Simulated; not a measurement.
# SrFe2As2: parallel and opposed starts

A self-consistent run ends on one state, which hangs on the start. Several orders of SrFe2As2 are therefore started and their energies compared.

Calculated with an electronic-structure code; PBE; plane-wave spin-polarised DFT, collinear, default PAW files, self-consistent single point.

The experiments to compare with:

For SrFe2As2, orthorhombic, distorted ThCr2Si2-type (from an earlier study), “Magnetic and lattice coupling in single-crystal SrFe2As2: A neutron scattering study” (2009, arxiv:0908.4253) quotes earlier work: moment (ordered moment per Fe from muon spin rotation) 0.8 μB [Literature value from a local probe, moment inferred indirectly; sample form and …].

This is a report of a sequence of runs, with most program output left out.

In doubt: couplings from runs with rigid moments are approximate, which bears on exchange couplings and what follows from them.

## 1. The starting structure

The structure is orthorhombic, space group Fmmm (No. 69). Conventional cell: a = 5.518 Å, b = 5.578 Å, c = 12.296 Å, α = 90.00°, β = 90.00°, γ = 90.00°. Sr has 8 As at 3.24 to 3.27 Å nearest. Nearest to Fe lie 4 As at 2.39 Å. Nearest to As lie 4 Fe at 2.39 Å and 4 Sr at 3.24 to 3.27 Å. Farther neighbours are not listed.

## 2. Start 1: ferro ++

A self-consistent run from these starting moments shows which magnetic state they lead to.

All moments start parallel, the simplest order.

The input, input.yaml:

```yaml
crystal:
  lattice:
    - [0.0, 2.78915, 6.14825]
    - [2.75875, 0.0, 6.14825]
    - [2.75875, 2.78915, 0.0]
  atoms:
    - { symbol: Sr, position: [0.0, 0.0, 0.0] }
    - { symbol: Fe, position: [0.75, 0.75, 0.75], spin: 2.8 }
    - { symbol: Fe, position: [0.25, 0.25, 0.25], spin: 2.8 }
    - { symbol: As, position: [0.3612, 0.3612, 0.6388] }
    - { symbol: As, position: [0.6388, 0.6388, 0.3612] }
magnetization:
  spin_polarized: true
kpoints:
  mp_grid: { grid: [10, 10, 10] }
hamiltonian:
  xc: pbe
scf:
  occupations: { method: fermi_dirac, width: 0.15 }
  lower_state_search: "off"
checkpoint:
  write: ground.run
  compress: false
  write_wavefunctions: false
  write_every: 100000
```

Started as:

```sh
> dft run input.yaml --threads 4 --pin off --max-ram 8192MiB --backend cpu --events-out ev --progress --plain --runs-dir out
```

The job ended after 45 s (4 threads of Arm Neoverse V2, shared host; peak memory 1.1 GiB; 2.9 min of CPU time).

Site moment by atom:

| atom | site moment (μB) |
| --- | --- |
| Sr1 | 0.005 |
| Fe2 | 0.757 |
| Fe3 | 0.757 |
| As4 | -0.036 |
| As5 | -0.036 |

The run ends ferromagnetic, with moments up to 0.757 μB.

## 3. Order 2, typed as antiferro +−

Now an order with opposed moments, at the same cutoff and smearing.

input.yaml, the sections that differ from step 2:

```yaml
crystal:
  lattice:
    - [0.0, 2.78915, 6.14825]
    - [2.75875, 0.0, 6.14825]
    - [2.75875, 2.78915, 0.0]
  atoms:
    - { symbol: Sr, position: [0.0, 0.0, 0.0] }
    - { symbol: Fe, position: [0.75, 0.75, 0.75], spin: 2.8 }
    - { symbol: Fe, position: [0.25, 0.25, 0.25], spin: -2.8 }
    - { symbol: As, position: [0.3612, 0.3612, 0.6388] }
    - { symbol: As, position: [0.6388, 0.6388, 0.3612] }
output:
  write_density: true
  write_potential: true
  elf: true
  volumetric_format: npy
# magnetization, kpoints, hamiltonian, scf, checkpoint: as in step 2
```

Elapsed: 79 s, on 4 threads; peak memory 1.2 GiB.

Site moment by atom:

| atom | site moment (μB) |
| --- | --- |
| Sr1 | 0.00 |
| Fe2 | 1.74 |
| Fe3 | -1.74 |
| As4 | 0.00 |
| As5 | 0.00 |

The run ends antiferromagnetic, with moments up to 1.74 μB, 22.1 meV an atom below the first run in free energy.

Spin density in the ac plane of the conventional cell at fractional y = 0.000, with atoms of Sr and As within 0.2 Å of it.

Ten even steps from '_' (-1.74 × 1e-4 e/Å³) to '@' (1.70 × 1e-4 e/Å³), each cell a mean:
```
==++====--++==++==++++**++==++
++++++##**++++==++==----======
==++++--====++==++==++++++==++
++==++++++++**--==++======++==
==++--**==**--++++++======++++
--::%%%%....%%++--##__++@@::##
++--**%%::==++**--##..==##::**
==++====++++==++++==++++++++==
**--========++==++++++++**====
====++==++====++==++++++==++==
++++====--====++++++++****++==
++++++####++++++==++--::--++==
++==++++**==++==++====--==++==
++====::--====++==++**##++++++
==++==**++++====++**======++==
--**======++==++++==++++++++++
++==**--++--**==++==++++++==++
++##..::%%%%::==**--@@==__##::
++**--..##++====**::@@++::##--
++==++++++==++++==++========++
==++++++++++--**==========++++
++++==++++++====++==++==++==++
====++++**++++========----++++
======::::==++==++++**##**++++
```
Columns run along a (5.5 Å), rows up along c (12.3 Å), edges of the conventional cell, whose origin can differ from the input's. Atoms in or near the plane, at fractional coordinates: Sr at (0.00, 0.00), Sr at (0.50, 0.50), As at (0.00, 0.36), As at (0.50, 0.86), As at (0.50, 0.14), As at (0.00, 0.64).

Valence density in the ac plane of the conventional cell at fractional y = 0.000, with atoms of Sr and As within 0.2 Å of it. It is the smooth field of the valence electrons, not physical close to the nuclei.

Ten steps, logarithmic in the rise over the least value, from '_' (0 e/Å³) to '@' (25 e/Å³), each cell a mean:
```
++==--..______..________::==++
--::..____..::----....____::--
________..::**%%##==..________
________..--##@@%%++::..______
________..::--++==::....______
______....................____
::........____________......::
##++::..______________....--**
@@##--..______________..::++@@
##++::..______....______..--**
::....____::--====::..____..::
________..--++==++==::________
..______..--====++==::________
--::..____..::----::____....--
%%**::..________________..==##
@@##--..______________..::++%%
++--::..______________....::==
..........__________..........
______........::::......______
________..::++##**--....______
________..--##@@@@++::..______
..______..::++##**--..______..
==--::____....::::..____..--==
==++--..________________::==++
```
Columns run along a (5.5 Å), rows up along c (12.3 Å), edges of the conventional cell, whose origin can differ from the input's. Atoms in or near the plane, at fractional coordinates: Sr at (0.00, 0.00), Sr at (0.50, 0.50), As at (0.00, 0.36), As at (0.50, 0.86), As at (0.50, 0.14), As at (0.00, 0.64).

ELF in the ac plane of the conventional cell at fractional y = 0.000, with atoms of Sr and As within 0.2 Å of it. It is the smooth field of the valence electrons, not physical close to the nuclei.

Values, 24 rows by 15 columns, each cell a mean:
```
0.51 0.79 0.73 0.22 0.13 0.34 0.47 0.51 0.49 0.42 0.22 0.11 0.52 0.81 0.62
0.75 0.64 0.31 0.12 0.41 0.66 0.69 0.66 0.68 0.69 0.55 0.21 0.19 0.51 0.71
0.17 0.11 0.10 0.31 0.61 0.65 0.49 0.31 0.38 0.60 0.65 0.46 0.16 0.10 0.15
0.08 0.12 0.22 0.42 0.61 0.60 0.37 0.22 0.26 0.53 0.63 0.52 0.30 0.15 0.09
0.18 0.20 0.26 0.36 0.50 0.58 0.54 0.45 0.49 0.58 0.55 0.42 0.30 0.23 0.18
0.33 0.32 0.32 0.33 0.37 0.42 0.46 0.47 0.47 0.44 0.39 0.34 0.32 0.31 0.32
0.51 0.52 0.48 0.40 0.33 0.29 0.27 0.26 0.26 0.27 0.31 0.36 0.44 0.51 0.51
0.36 0.50 0.60 0.54 0.37 0.25 0.18 0.14 0.16 0.21 0.31 0.47 0.59 0.57 0.41
0.21 0.38 0.62 0.61 0.39 0.17 0.08 0.06 0.07 0.12 0.28 0.54 0.64 0.51 0.23
0.45 0.59 0.67 0.56 0.21 0.11 0.24 0.35 0.31 0.16 0.13 0.41 0.65 0.64 0.49
0.68 0.67 0.59 0.28 0.13 0.50 0.78 0.79 0.79 0.66 0.27 0.17 0.47 0.65 0.68
0.38 0.34 0.23 0.09 0.31 0.79 0.71 0.28 0.49 0.82 0.57 0.10 0.16 0.31 0.37
0.51 0.47 0.34 0.13 0.26 0.74 0.76 0.49 0.65 0.82 0.49 0.10 0.23 0.43 0.50
0.66 0.69 0.65 0.38 0.14 0.34 0.64 0.75 0.71 0.50 0.16 0.23 0.57 0.69 0.68
0.32 0.50 0.65 0.59 0.29 0.10 0.12 0.17 0.14 0.09 0.17 0.48 0.66 0.60 0.37
0.22 0.39 0.61 0.60 0.40 0.21 0.12 0.08 0.09 0.16 0.31 0.53 0.63 0.52 0.25
0.45 0.55 0.58 0.49 0.35 0.26 0.20 0.17 0.19 0.23 0.31 0.43 0.56 0.57 0.48
0.47 0.46 0.42 0.36 0.33 0.31 0.32 0.33 0.32 0.32 0.32 0.35 0.39 0.45 0.47
0.26 0.27 0.29 0.33 0.40 0.48 0.52 0.51 0.51 0.51 0.44 0.36 0.31 0.27 0.26
0.15 0.18 0.25 0.38 0.55 0.60 0.50 0.35 0.42 0.57 0.59 0.46 0.31 0.21 0.16
0.06 0.09 0.18 0.41 0.62 0.61 0.36 0.20 0.24 0.53 0.64 0.53 0.27 0.12 0.07
0.35 0.24 0.12 0.24 0.57 0.67 0.57 0.44 0.51 0.65 0.65 0.39 0.12 0.15 0.31
0.78 0.76 0.48 0.14 0.30 0.59 0.67 0.68 0.68 0.65 0.46 0.14 0.28 0.68 0.80
0.29 0.71 0.78 0.28 0.09 0.24 0.35 0.38 0.37 0.30 0.15 0.11 0.60 0.82 0.47
```
Columns run along a (5.5 Å), rows up along c (12.3 Å), edges of the conventional cell, whose origin can differ from the input's. Atoms in or near the plane, at fractional coordinates: Sr at (0.00, 0.00), Sr at (0.50, 0.50), As at (0.00, 0.36), As at (0.50, 0.86), As at (0.50, 0.14), As at (0.00, 0.64).

## 4. Order 3, typed as antiferro q=(0,1/2,1/2) +−+−

Wavevectors q are in fractions of the reciprocal vectors of the first cell as typed.

This order needs a doubled cell of 10 atoms.

input.yaml, the sections that differ from step 3:

```yaml
crystal:
  lattice:
    - [0.0, 2.78915, 6.14825]
    - [5.5175, 0.0, 12.2965]
    - [5.5175, 2.78915, 6.14825]
  atoms:
    - { symbol: Sr, position: [0.0, 0.0, 0.0] }
    - { symbol: Sr, position: [0.0, 0.5, 0.0] }
    - { symbol: Fe, position: [0.75, 0.0, 0.75], spin: 2.8 }
    - { symbol: Fe, position: [0.75, 0.5, 0.75], spin: -2.8 }
    - { symbol: Fe, position: [0.25, 0.0, 0.25], spin: 2.8 }
    - { symbol: Fe, position: [0.25, 0.5, 0.25], spin: -2.8 }
    - { symbol: As, position: [0.3612, 0.8612, 0.6388] }
    - { symbol: As, position: [0.3612, 0.3612, 0.6388] }
    - { symbol: As, position: [0.6388, 0.1388, 0.3612] }
    - { symbol: As, position: [0.6388, 0.6388, 0.3612] }
kpoints:
  mp_grid: { grid: [10, 5, 10] }
# magnetization, hamiltonian, scf, checkpoint: as in step 3
# output: removed
```

It took 51 s on 4 threads; peak memory 2 GiB.

Site moment by atom:

| atom | site moment (μB) |
| --- | --- |
| Sr1 | 0.00 |
| Sr2 | 0.00 |
| Fe3 | 1.95 |
| Fe4 | -1.95 |
| Fe5 | 1.95 |
| Fe6 | -1.95 |
| As7 | 0.00 |
| As8 | 0.00 |
| As9 | 0.00 |
| As10 | 0.00 |

The run ends antiferromagnetic, with moments up to 1.95 μB, 42.8 meV an atom below the first run in free energy.

## 5. Start 4: antiferro q=(1/2,1/2,0) +−+−

This order needs a doubled cell of 10 atoms.

This run holds the same structure in another cell (a 6.751 → 13.503 Å, b 13.478 → 12.907 Å, c 8.719 → 3.923 Å, α 25.5 → 72.3°, β 39.3 → 72.9°, γ 33.8 → 16.9°).

input.yaml, the sections that differ from step 4:

```yaml
crystal:
  lattice:
    - [0.0, 5.5783, 12.2965]
    - [2.75875, 2.78915, 12.2965]
    - [2.75875, 2.78915, 0.0]
  atoms:
    - { symbol: Sr, position: [0.0, 0.0, 0.0] }
    - { symbol: Sr, position: [0.5, 0.0, 0.0] }
    - { symbol: Fe, position: [0.0, 0.75, 0.75], spin: 2.8 }
    - { symbol: Fe, position: [0.5, 0.75, 0.75], spin: -2.8 }
    - { symbol: Fe, position: [0.0, 0.25, 0.25], spin: 2.8 }
    - { symbol: Fe, position: [0.5, 0.25, 0.25], spin: -2.8 }
    - { symbol: As, position: [0.0, 0.3612, 0.6388] }
    - { symbol: As, position: [0.5, 0.3612, 0.6388] }
    - { symbol: As, position: [0.0, 0.6388, 0.3612] }
    - { symbol: As, position: [0.5, 0.6388, 0.3612] }
kpoints:
  mp_grid: { grid: [5, 10, 10] }
# magnetization, hamiltonian, scf, checkpoint: as in step 4
```

Elapsed: 46 s, on 4 threads; peak memory 2.1 GiB; 3 min of CPU time.

The run ends antiferromagnetic, with moments up to 1.70 μB, 18.0 meV an atom below the first run in free energy.

## 6. Run 5 (antiferro q=(0,1/2,1/2) +−−+)

The cell is doubled to 10 atoms to hold this order.

input.yaml, the sections that differ from step 5:

```yaml
crystal:
  lattice:
    - [0.0, 2.78915, 6.14825]
    - [5.5175, 0.0, 12.2965]
    - [5.5175, 2.78915, 6.14825]
  atoms:
    - { symbol: Sr, position: [0.0, 0.0, 0.0] }
    - { symbol: Sr, position: [0.0, 0.5, 0.0] }
    - { symbol: Fe, position: [0.75, 0.0, 0.75], spin: 2.8 }
    - { symbol: Fe, position: [0.75, 0.5, 0.75], spin: -2.8 }
    - { symbol: Fe, position: [0.25, 0.0, 0.25], spin: -2.8 }
    - { symbol: Fe, position: [0.25, 0.5, 0.25], spin: 2.8 }
    - { symbol: As, position: [0.3612, 0.8612, 0.6388] }
    - { symbol: As, position: [0.3612, 0.3612, 0.6388] }
    - { symbol: As, position: [0.6388, 0.1388, 0.3612] }
    - { symbol: As, position: [0.6388, 0.6388, 0.3612] }
kpoints:
  mp_grid: { grid: [10, 5, 10] }
# magnetization, hamiltonian, scf, checkpoint: as in step 5
```

Wall time 37 s (4 threads); peak memory 2 GiB.

The run ends antiferromagnetic, with moments up to 1.93 μB, 37.4 meV an atom below the first run in free energy.

## 7. Ranking

Lowest of the starts tried; no proof of the ground state. Ranking, by row:

| typed order | final state | order kept | energy over the lowest (meV an atom) | energy (meV a magnetic atom) | largest moment (μB) | net moment (μB a cell) | atoms |
| --- | --- | --- | --- | --- | --- | --- | --- |
| antiferro q=(0,1/2,1/2) +-+- | antiferromagnetic | yes | 0 | 0 | 1.946 | 0 | 10 |
| antiferro q=(0,1/2,1/2) +--+ | antiferromagnetic | yes | 5.306 | 13.26 | 1.926 | 0 | 10 |
| antiferro +- | antiferromagnetic | yes | 20.64 | 51.59 | 1.744 | 0 | 5 |
| antiferro q=(1/2,1/2,0) +-+- | antiferromagnetic | yes | 24.78 | 61.95 | 1.699 | 0 | 10 |
| ferro ++ | ferromagnetic | yes | 42.75 | 106.9 | 0.757 | 1.476 | 5 |

## 8. Against a Heisenberg model

Couplings from a run on the lowest state (rigid moments), the nearest shells, then any above a tenth of the largest J:

| pair | distance (Å) | mean J (meV) | range within the shell (meV) |
| --- | --- | --- | --- |
| Fe–Fe | 2.76 | -0.603 | 0 |
| Fe–Fe | 2.79 | -21.2 | 0 |
| Fe–Fe | 3.92 | -9.18 | 0 |
| Fe–Fe | 5.52 | -1.05 | 0 |
| Fe–Fe | 5.58 | -2.62 | 0 |
| Fe–Fe | 6.15 | -1.27 | 0 |
| Fe–Fe | 6.18 | 0.291 | 0 |
| Fe–Fe | 6.22 | 1.40 | 0 |

With E = −Σ J e·e over ordered pairs, summed pair by pair out to 10.31 Å, the orders cost (meV a magnetic atom):

| typed order | self-consistent | from the couplings |
| --- | --- | --- |
| antiferro q=(0,1/2,1/2) +-+- | 0.0 | 0.0 |
| antiferro q=(0,1/2,1/2) +--+ | 13.3 | 96.3 |
| antiferro +- | 51.6 | 80.9 |
| antiferro q=(1/2,1/2,0) +-+- | 62.0 | 87.0 |
| ferro ++ | 106.9 | 159.6 |

## 9. Results

| Property | Result |
| --- | --- |
| lowest state found | antiferromagnetic (typed antiferro q=(0,1/2,1/2) +−+−) |
| largest site moment in that state | 1.95 μB |
| net moment a cell in that state | 0 μB |
| next state | antiferromagnetic, 13.3 meV a magnetic atom higher |

**Reading.** Of the runs that finished, the antiferromagnetic state from the start «antiferro q=(0,1/2,1/2) +−+−» lies lowest, with moments up to 1.95 μB, 13 meV a magnetic atom below the next, another antiferromagnetic state. The couplings rank the orders otherwise than the self-consistent runs; why was not tested. These are free energies at a smearing of 0.15 eV; extrapolated to zero width the step to the next state is 17.7 meV a magnetic atom.

Caveats: Only free energies at a smearing of 0.15 eV are compared; with states at the Fermi level the differences shift at zero width. Only 5 distinct collinear end states were compared; further patterns, canted and longer-period orders are not in the ranking. Computed site moments are spin alone, inside a sphere; measured ones hold the orbital part as well. The cell is a database entry; whether it is the phase that this substance takes at low temperature was not checked, so the results belong to this structure alone. The program's own search for lower states was off in the run that this rests on.

Computed beside measured:

| quantity | measured | PBE |
| --- | --- | --- |
| moment (Fe) (μB) | 0.8 | 1.95 (+143.3 %) |

Measured values from arxiv:0908.4253 (2009).

Verdict: The moment is off by +143.3 %. No cell relaxation is part of this session.

[Logs and program files are shortened in this print: banners, set-up blocks, solver, clock and traceback lines can be left out without a mark of their own.]

[Logs are printed without paths, hosts, clocks, repeated set-up lines and the standing remarks that a program may print on its own settings, such as how far it seeks lower states.]

[Hosts, paths, dates, database ids (printed as entryN), source tags and the programs' standing remarks are cut or masked in the printed files.]

[Where a cell is said to come from a database of computed structures, the database is the Materials Project.]
